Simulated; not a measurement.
# The substitutional impurity Sb_Li in LiTaF6 (R-3) at charge +2, part 2 of 2

Aim: the structure, spin and electronic states of Sb_Li in LiTaF6 (R-3) with charge +2. The model is a cell of 64 host atoms with 1 Li taken out and 1 Sb put in.

Plane-wave PAW DFT, LDA; relaxation and single points of a defect supercell at fixed charge in a uniform background.

So far: Starting point; Geometry, LDA.

**3. Single point**

Level of this step: plane-wave PAW DFT, LDA; single point of a charged defect supercell on the structure relaxed with LDA.

This run also reports how far each state near the gap is spread.

qp2.point/input.yaml reads:

```yaml
crystal:
  checkpoint: "../qp2.relax.run"
  host: checkpoint
total_charge: 2
basis:
  ecutwfc: 420
  xc_grid: 2
hamiltonian:
  xc: lda
kpoints:
  mp_grid: { grid: [1, 1, 1], shift: [0.25, 0.25, 0.25] }
scf:
  occupations: { method: fermi_dirac, width: 0.01 }
  max_iter: 60
output:
  forces: true
  eigenvalues: true
  charged_corrections:
    epsilon: 2.33
    static_epsilon: [6.24, 6.24, 6.42]
    defect_position: [0.25, 0.75, 0.75]
  eigenstates: { localisation: true }
  populations: true
  band_densities: [{ bands: [v1, v1] }, { bands: [c1, c1] }]
  write_density: true
  write_potential: true
  volumetric_format: npy
checkpoint:
  write: "../qp2.point.run"
  compress: false
  write_wavefunctions: false
  write_every: 100000
```

The run is started by

```console
dft run input.yaml --threads 4 --pin off --max-ram 6594MiB --backend cpu --events-out ev --progress --plain --runs-dir out
```

Numbers of over 12 decimals in the logs are rounded to 6 here.

The log of the run:

```text
[...]
crystal.checkpoint: the structure is that of <dir>, a `relax` run, at its step 12: its result, under lda at a charge of 2 e; 64 atoms read, 0 with a starting moment; no density is read with it (checkpoint.read); crystal.structure_sha256 for this input is
[...]
Crystal: 64 atoms, lattice volume = 779.824 Å³
Basis set: ecut = 420 eV, 15251 PW (Γ), exchange–correlation on 144×144×144 points (8 copies of the dense FFT grid, shifted against one another)
Bands: 301, of which v1, the nominal top of the filled ones, is band 237 counted from 1 (236 counted from 0)
Symmetry: 1 space group operations
[...]
k-points: 1
[...]
SCF iter   1: F=—  HF=-123388.385937 eV  |F-HF|=—  |Δ(HF+E_count)|=         —  Δρ=1.07e-2  dr2=9.20e-1  ethr=1.77e-3  ⟨swp⟩=6.0  Hψ=1278  notcnv=0  defer=5
[...]
SCF iter   9: F=-123388.126464 eV  HF=-123388.126464 eV  |F-HF|=6.07e-9  |Δ(HF+E_count)|=   1.62e-7  Δρ=1.80e-6  dr2=2.49e-8  ethr=2.11e-11  ⟨swp⟩=15.0  Hψ=2344  notcnv=0
SCF 1 converged in 9 iterations: F = -123388.126464 eV  dr2 = 2.49e-8
[...]
SCF converged after 9 iterations
Free energy (F): -123388.126464 eV
[...]
Internal energy: -123388.126464 eV  (E = F + TS)
E sigma→0 (E₀):  -123388.126464 eV
Fermi energy:    5.001587 eV
[...]
--- Forces (eV/Å), atoms counted from 1 ---
  atom   1  Li     0.00013806     0.00165988    -0.00091133
  atom   2  Ta    -0.00080466     0.00170312    -0.00128697
  [... 3 atoms left out ...]
  atom   6  F      0.00296897    -0.00281597     0.00018599
  [... 18 atoms left out ...]
  atom  25  Sb    -0.00670640     0.00337118    -0.01136104
  [... 1 atom left out ...]
  atom  27  F      0.00287089    -0.00331864     0.00485118
  atom  28  F     -0.00216586    -0.00079917     0.00355200
  atom  29  F      0.00297269    -0.00047470     0.00285413
  atom  30  F      0.00083652     0.00157103    -0.00022871
  atom  31  F      0.00223461    -0.00140544    -0.00085814
  atom  32  F      0.00208848    -0.00237319    -0.00146548
  [... 14 atoms left out ...]
  atom  47  F     -0.00000110     0.00045868    -0.00122128
  [... 8 atoms left out ...]
  atom  56  F     -0.00015285     0.00075355     0.00079452
  [... 8 atoms left out ...]
  max |Σ_I F_I| component: 1.42e-5 eV/Å
--- Charged-cell corrections in eV (Makov–Payne, q = +2.000 e, ε = 2.330 of the electrons, [6.240, 6.240, 6.420] with the ions) ---
[...]
E_corr1          = +3.874560  (monopole, q²α_M/2εL)
  F Makov-Payne    = n/a  (the rows are of the electrons' constant alone; dft place-levels tells what screens the charge)
[...]
--- Band table (eV) ---
[...]
--- Löwdin populations: 64 sites ---
  site symbol       q [e]
     0     Li      2.2693
     1     Ta     10.9380
  [... 3 atoms left out ...]
     5      F      7.4086
  [... 18 atoms left out ...]
    24     Sb     13.2187
  [... 1 atom left out ...]
    26      F      7.4177
    27      F      7.4176
    28      F      7.4175
    29      F      7.4135
    30      F      7.4133
    31      F      7.4136
  [... 14 atoms left out ...]
    46      F      7.4081
  [... 8 atoms left out ...]
    55      F      7.4082
  [... 8 atoms left out ...]
  spilling = 0.003860 (of n_electrons = 474.000000)
--- Band densities, each state counted as filled ---
  window                                       electrons  max residual (eV)  cut levels
  bands: [v1, v1]                               2.000000            8.1e-10           0
  bands: [c1, c1]                               2.000000             3.3e-5           0
```

Run time: 11 s. Hardware: 4 threads of Intel Xeon Platinum 8488C (Sapphire Rapids), shared host; peak memory 1.6 GiB.

From eigenstates.tsv, first k-point; energies on the run's zero. The participation number counts the atoms that a state is spread over, of 64; bands count from 0.

```tsv
spin	band	energy (eV)	occupation	participation	largest share on	share
both	231	1.320	2.00	12.0	F48	0.12
both	232	1.350	2.00	13.8	F63	0.09
both	233	1.356	2.00	14.0	F51	0.10
both	234	1.384	2.00	16.4	F21	0.08
both	235	1.391	2.00	17.1	F7	0.08
both	236	2.659	2.00	6.8	Sb25	0.29
both	237	7.344	0.00	13.9	Ta2	0.14
both	238	7.427	0.00	13.9	Ta42	0.16
both	239	7.430	0.00	13.1	Ta2	0.17
both	240	7.535	0.00	7.8	Ta10	0.26
both	241	7.536	0.00	8.8	Ta58	0.25
```

Under LDA at one point at (¼, ¼, ¼), the highest filled state is spread over 7 of 64 atoms, and the lowest empty one, 4.69 eV above it, is spread over 14 of 64 atoms.

Löwdin populations of the atoms near the centre, and their excess over far atoms of the same element, which can also hold differences between inequivalent host sites (the log counts sites from 0):

```tsv
atom	distance from the centre (Å)	electrons	excess
Sb25	0.16	13.219	-
F29	2.02	7.418	0.008
F28	2.03	7.418	0.008
F27	2.03	7.418	0.008
F30	2.29	7.413	0.004
F31	2.29	7.413	0.004
F32	2.30	7.414	0.004
F6	3.48	7.409	-0.001
```

Smooth density of the highest filled band in the ac plane at fractional y = 0.750, through the centre, with atoms of Li and Sb and F within 0.45 Å of it.

Values in Å⁻³, 13 rows by 16 columns, each cell a mean:
```
 0.00  0.00  0.00  0.00  0.00  0.00  0.00  0.00  0.00  0.00  0.00  0.00  0.00  0.00  0.02  0.02
 0.06  0.01  0.04  0.03  0.00  0.00  0.00  0.00  0.00  0.00  0.00  0.00  0.00  0.00  0.01  0.02
 0.01  0.01  0.09  0.04  0.05  0.01  0.00  0.00  0.00  0.00  0.00  0.00  0.00  0.00  0.00  0.00
 0.00  0.01  0.08  0.04 -0.02  0.06  0.00  0.00  0.00  0.00  0.00  0.00  0.00  0.00  0.00  0.00
 0.00  0.00  0.01  0.06  0.10  0.08  0.01  0.02  0.01  0.00  0.00  0.00  0.00  0.00  0.00  0.00
 0.00  0.00  0.00  0.00  0.01  0.01  0.01  0.00  0.00  0.00  0.00  0.00  0.00  0.00  0.00  0.00
 0.00  0.00  0.00  0.00  0.00  0.00  0.00  0.00  0.00  0.00  0.00  0.00  0.00  0.00  0.00  0.00
 0.00  0.00  0.00  0.00  0.00  0.00  0.00  0.00  0.00  0.00  0.00  0.00  0.00  0.00  0.00  0.00
 0.00  0.00  0.00  0.00  0.00  0.00  0.00  0.00  0.00  0.00  0.00  0.00  0.00  0.00  0.00  0.00
 0.00  0.00  0.00  0.00  0.00  0.00  0.00  0.00  0.00  0.00  0.00  0.00  0.00  0.00  0.00  0.00
 0.00  0.00  0.00  0.00  0.00  0.00  0.00  0.00  0.00  0.00  0.00  0.00  0.00  0.00  0.00  0.00
 0.00  0.00  0.00  0.00  0.00  0.00  0.00  0.00  0.00  0.00  0.00  0.00  0.00  0.00  0.00  0.00
 0.00  0.00  0.00  0.00  0.00  0.00  0.00  0.00  0.00  0.00  0.00  0.00  0.00  0.00  0.00  0.00
```
Columns run along a (10.6 Å), rows up along c (10.6 Å). Atoms in or near the plane, at fractional coordinates: Li at (0.25, 0.25), Sb at (0.24, 0.74), F at (0.01, 0.90), Li at (0.75, 0.26), Li at (0.75, 0.75).

Smooth density of the lowest empty band in the ac plane at fractional y = 0.750, through the centre, with atoms of Li and Sb and F within 0.45 Å of it.

Ten steps, logarithmic in the rise over the least value, from '_' (0.000 Å⁻³) to '@' (0.053 Å⁻³), each cell a mean:
```
__........__________________________________________..______
......::------::......__....::______________________________
--::..::++**##**++--::....::====......____________________..
::..__..--**%%@@%%##++::....--++==::::::__________________..
__::==++==--**%%@@@@##++::....----....::..__________________
..--++##%%**##%%%%@@@@**--..____..____....__________________
::--++##%%@@%%%%####%%##--....__________..________________..
----==**##@@@@%%++--**++::++++::________....________....__::
------==++##%%%%##++::....++**==..________....____________::
::::::::--++******++--..__::==--........____..______________
__........::--======--::____....__..::..____________________
__________....::::::::..____________......__________________
________________....________________________________________
____________________________________________________________
____________________________________________________________
____________________________________________________________
____________________________________________________________
__________________________________________________......____
__________________________________________________..::::::__
____________......__________________________________..----..
..______________________________________________________..::
--..____________________________________________________::==
--..____________________________________________________..::
....________________________________________________________
```
Columns run along a (10.6 Å), rows up along c (10.6 Å). Atoms in or near the plane, at fractional coordinates: Li at (0.25, 0.25), Sb at (0.24, 0.74), F at (0.01, 0.90), Li at (0.75, 0.26), Li at (0.75, 0.75).

Electrostatic potential energy in the ac plane at fractional y = 0.750, through the centre, with atoms of Li and Sb and F within 0.45 Å of it. With pseudopotentials it is smooth inside the atoms' cores, unlike the true potential.

Ten even steps from '0' (-23 eV) to '9' (11 eV), each cell a mean:
```
999999999999999999999999999999
589888999999999999999999999952
048776788999998558999999999960
137632246899999514888889999996
988620001589999976886336899999
998730000158999999997201589999
999861000026889999998620279999
999986200015634899999875578867
799998753246731499999999889963
899999987777886699999999999998
999999999888999999999999999999
999999999999999999999999999999
999999999999999999999999999999
999999999999999899999999999999
657999999999999558999999999999
724888789999999857888789999999
987886335899999999985236899999
999997200589999999996101589999
999998620378999999998521389999
999999876688757999999876688757
699999999899854899999999899831
699999999999998999999999999985
999999999999999999999999999999
999999999999999999999999999999
```
Columns run along a (10.6 Å; values clipped at the 3rd and 97th percentile), rows up along c (10.6 Å). Atoms in or near the plane, at fractional coordinates: Li at (0.25, 0.25), Sb at (0.24, 0.74), F at (0.01, 0.90), Li at (0.75, 0.26), Li at (0.75, 0.75).

**4. One more run at this charge**

The first relaxation is repeated from another random start, with a change in its input.

qp2.try0/input.yaml reads:

```yaml
crystal:
  lattice:
    - [2.51335179, 1.45108435, 4.45460915]
    - [-2.51335179, 1.45108435, 4.45460915]
    - [0.0, -2.90216864, 4.45460916]
  atoms:
    - { symbol: Li, position: [0.5, 0.5, 0.5] }
    - { symbol: Ta, position: [0.0, 0.0, 0.0] }
    - { symbol: F, position: [0.63733925, 0.24706806, 0.86987386] }
    - { symbol: F, position: [0.24706806, 0.86987386, 0.63733925] }
    - { symbol: F, position: [0.86987386, 0.63733925, 0.24706806] }
    - { symbol: F, position: [0.36266075, 0.75293194, 0.13012614] }
    - { symbol: F, position: [0.75293194, 0.13012614, 0.36266075] }
    - { symbol: F, position: [0.13012614, 0.36266075, 0.75293194] }
  supercell: [2, 2, 2]
  defects: [{ substitution: { at: 24, symbol: Sb } }]
total_charge: 2
basis:
  ecutwfc: 420
  xc_grid: 2
hamiltonian:
  xc: lda
kpoints:
  mp_grid: { grid: [1, 1, 1], shift: [0.25, 0.25, 0.25] }
scf:
  occupations: { method: fixed }
  max_iter: 60
output:
  forces: true
  charged_corrections:
    epsilon: 2.33
    static_epsilon: [6.24, 6.24, 6.42]
    defect_position: [0.25, 0.75, 0.75]
relax:
  f_tol: 0.02
  max_steps: 40
  random_displacement: { seed: 6259 }
magnetization:
  spin_polarized: true
  initial_magnetization: 2
  spin_locking: { lock_magnetization: hard }
```

The log of the run:

```text
[...]
Crystal: 64 atoms, lattice volume = 779.824 Å³
Basis set: ecut = 420 eV, 15251 PW (Γ), exchange–correlation on 144×144×144 points (8 copies of the dense FFT grid, shifted against one another)
Bands: 302, of which v1, the nominal top of the filled ones, is band 237 counted from 1 (236 counted from 0)
Symmetry: 1 space group operations
k-points: 1
[...]
Starting moments: Σ|m| = 2 μB on 64 of 64 sites
[...]
SCF iter   1: F=—  HF=-123399.513912 eV  |F-HF|=—  |Δ(HF+E_count)|=         —  Δρ=4.12e-2 (↑4.12e-2 ↓4.07e-2)  dr2=6.94e1  dr2_m=2.80e-1  M=2.000 μB ∫|m|=2.116 μB  β_m=0.30  ethr=3.10e-3  ⟨swp⟩=4.0  Hψ=2210  notcnv=0  defer=114
[...]
spin=Collinear: Resta preconditioning applied to the charge; magnetization (m = ρ↑ − ρ↓) channel mixes plain (no charge-response kernel on spin).
SCF iter   2: F=—  HF=-123385.923140 eV  |F-HF|=—  |Δ(HF+E_count)|=    1.36e1  Δρ=2.24e-2 (↑2.21e-2 ↓2.24e-2)  dr2=1.83e1  dr2_m=2.09e-1  M=2.000 μB ∫|m|=2.107 μB  β_m=0.42  ethr=3.10e-3  ⟨swp⟩=3.0  Hψ=1083  notcnv=0  defer=118
[...]
SCF iter  17: F=-123379.029517 eV  HF=-123379.029517 eV  |F-HF|=3.14e-7  |Δ(HF+E_count)|=   1.59e-7  Δρ=4.80e-6 (↑4.80e-6 ↓2.28e-6)  dr2=4.33e-7  dr2_m=3.40e-8  M=2.000 μB ∫|m|=2.086 μB  ethr=4.67e-10  ⟨swp⟩=2.0  Hψ=1086  notcnv=0
SCF 1 converged in 17 iterations: F = -123379.029517 eV  dr2 = 4.33e-7
[...]
relax step   1: F+E_penalty+E_count = -123379.02951696 eV  Δ(F+E_penalty+E_count) = +0.000e0 eV  max|allowed force component| = 6.728e0 eV/Å  Δτ_max = 0.0000 Å  (17 SCF iters, dr2 threshold 1.00e-5 eV, accepted)
[...]
relax step   2: F+E_penalty+E_count = -123383.14314521 eV  Δ(F+E_penalty+E_count) = -4.114e0 eV  max|allowed force component| = 1.394e0 eV/Å  Δτ_max = 0.1779 Å  (12 SCF iters, dr2 threshold 1.00e-4 eV, accepted)
[...]
relax step   5: F+E_penalty+E_count = -123383.90506495 eV  Δ(F+E_penalty+E_count) = -8.869e-3 eV  max|allowed force component| = 1.904e-2 eV/Å  Δτ_max = 0.0297 Å  (13 SCF iters, dr2 threshold 7.95e-7 eV, accepted)
[...]
relax step   6: F+E_penalty+E_count = -123383.90506498 eV  Δ(F+E_penalty+E_count) = -2.746e-8 eV  max|allowed force component| = 1.908e-2 eV/Å  Δτ_max = 0.0000 Å  (3 SCF iters, accepted)
NSCF: frozen V_eff on 1 k-points
[...]
SCF converged after 3 iterations
Magnetization: 2.0000 μB (238.0000 up, 236.0000 down)
Absolute magnetization: 2.0469 μB (∫|ρ↑−ρ↓|, with the PAW one-centre terms)
[...]
Per-site moments (μB) at R_I (Å): [(2.8337186729842997e-5, 0.789374), (0.058121, 0.768784), (0.000589562, 0.778506), [... 61 left out ...]
Free energy (F): -123383.905065 eV
[...]
Internal energy: -123383.905065 eV  (E = F + TS)
E sigma→0 (E₀):  -123383.905065 eV
Fermi energy:    5.580437 (↑ 7.449007, ↓ 1.436501) eV
[...]
--- Forces (eV/Å), atoms counted from 1 ---
  atom   1  Li    -0.00352788    -0.00348995    -0.00444634
  atom   2  Ta     0.00925423     0.01010320     0.01172106
  [... 3 atoms left out ...]
  atom   6  F      0.00419330    -0.00239773     0.00394036
  [... 18 atoms left out ...]
  atom  25  Sb     0.00088072    -0.00209138     0.00193107
  [... 1 atom left out ...]
  atom  27  F     -0.01097808     0.01052182    -0.00180020
  atom  28  F      0.01468445     0.00444352    -0.00195189
  atom  29  F      0.00199152    -0.01907929    -0.00001808
  atom  30  F      0.01105378    -0.00611962    -0.00294090
  atom  31  F     -0.01664678    -0.00867412     0.00432887
  atom  32  F      0.00021742     0.01472398     0.00288282
  [... 14 atoms left out ...]
  atom  47  F     -0.00226630    -0.00381132     0.00448649
  [... 8 atoms left out ...]
  atom  56  F      0.00284196     0.00109291    -0.00102608
  [... 8 atoms left out ...]
  max |Σ_I F_I| component: 8.44e-6 eV/Å
[...]
--- Band table (eV) ---
[...]
--- Relaxed structure (6 steps of the walk, 6 accepted, 0 SCFs on fresh bases) ---
  F+E_penalty+E_count = -123383.90506498 eV   max|allowed force component| = 1.908e-2 eV/Å
  atoms:
    - { symbol: Li, position: [0.250540, 0.250619, 0.248619] }
    - { symbol: Ta, position: [-0.013479, 0.007577, 0.016092] }
    [... 3 atoms left out ...]
    - { symbol: F, position: [0.181649, 0.396186, 0.054755] }
    [... 18 atoms left out ...]
    - { symbol: Sb, position: [0.250291, 0.750669, 0.748678] }
    [... 1 atom left out ...]
    - { symbol: F, position: [0.307557, 0.620574, 0.951777] }
    - { symbol: F, position: [0.120093, 0.953663, 0.806076] }
    - { symbol: F, position: [0.453180, 0.808234, 0.618543] }
    - { symbol: F, position: [0.192726, 0.880675, 0.545874] }
    - { symbol: F, position: [0.380061, 0.547704, 0.691175] }
    - { symbol: F, position: [0.047534, 0.693073, 0.878501] }
    [... 14 atoms left out ...]
    - { symbol: F, position: [0.895436, 0.057088, 0.679924] }
    [... 8 atoms left out ...]
    - { symbol: F, position: [0.555882, 0.682350, 0.394005] }
    [... 8 atoms left out ...]
```

The job ended after 1.9 min (4 threads; peak memory 2.6 GiB; 7.3 min of CPU time).

The change under test: higher spin. Keys that steer the run, such as step limits, occupations and the start, can differ too, as the input shows.

Step by step:

```tsv
step	energy less that of the first step (eV)	largest force component (eV/Å)
1	0.0000	6.7279
2	-4.1136	1.3935
3	-4.7388	0.5044
4	-4.8667	0.1128
5	-4.8755	0.0190
6	-4.8755	0.0191
```

The atoms that moved most (Å, from the sites as typed, ahead of the random displacement, the mean shift of all atoms taken out):

```tsv
atom	dx	dy	dz	length
F36	0.011	0.191	-0.034	0.194
F40	-0.158	0.107	0.036	0.194
F39	-0.014	-0.191	0.034	0.194
F37	0.160	-0.105	-0.034	0.194
F38	0.170	0.082	0.036	0.193
F35	-0.171	-0.081	-0.031	0.192
Ta42	-0.052	0.150	0.099	0.187
Ta2	-0.103	-0.120	0.096	0.185
```

With the change (higher spin) the relaxation ends 4.221 eV above the first.

From the caveats of place-levels on the LDA run of this state at one point at (¼, ¼, ¼), each cut to its opening words:

- charge +2: how wide its charge is, is not read beside other atoms or cores, and a band state would take no correction
- charge +2: its alignment with the host at atomic sites is doubtful: the mean over the far sites moves by -0.6000 eV from their farther parts to their nearer, more than [...]
- charge +2: its displacements don't fall off away from the defect: farther atoms stand 0.043 Å off the host's places

The relaxation ends 76 meV an atom lower than the displaced start, with a largest force component of 0.019 eV/Å.

**5. Results**

| Quantity | Value |
| --- | --- |
| charge | +2 |
| total moment | none, the run has no spin polarisation |
| energy gained in the first finished relaxation of this state as set up | 6.69 eV, from the randomly displaced start |
| largest displacement from the ideal sites | 0.43 Å |
| neighbours of Sb25 | F 2.13, F 2.13, F 2.13, F 2.21, F 2.21, F 2.21 Å |
| correction by place-levels, image charge and alignment (LDA) | 1.92 eV |
| move of Sb25 off its site | 0.16 Å |
| highest filled state at the first k-point | spread over 7 of 64 atoms |
| lowest empty state at the first k-point | 4.69 eV above it, spread over 14 of 64 atoms |

What this shows: At charge +2 the cell relaxes by 6.69 eV from its start (a figure that depends in part on that start) in its first finished relaxation; after the last one (LDA) atoms stand up to 0.43 Å from the ideal sites; at the first k-point the highest filled state is spread over 7 of 64 atoms and the lowest empty one lies 4.69 eV above it. place-levels (LDA) holds charge +2 at 0 μB, and puts (+2/+1) at 5.34 eV (no change of the lowest state) above the valence top, with a gap of 6.55 eV. The energy fell by 6.692 eV from the randomly displaced start; against the sites as typed, F32 ends farthest off, by 0.43 Å, once the mean shift is taken out. With the change (higher spin) the relaxation ends 4.221 eV above the first. Limits: one k-point off the zone centre stands for the whole zone; LDA makes the gap too small and tends to spread out bound carriers; spin–orbit coupling, which can matter with heavy atoms, is left out.

[Logs are printed without paths, hosts, clocks, repeated set-up lines and the standing remarks that a program may print on its own settings, such as how far it seeks lower states.]

[Hosts, paths, dates, database ids (printed as entryN), source tags and the programs' standing remarks are cut or masked in the printed files.]

[A defect's name tells the site on which it was built; relaxed atoms can leave that site.]

[For some hosts the program warned that the k-mesh of the response run may be too coarse for force constants and the static dielectric constant; such warnings are not shown here.]
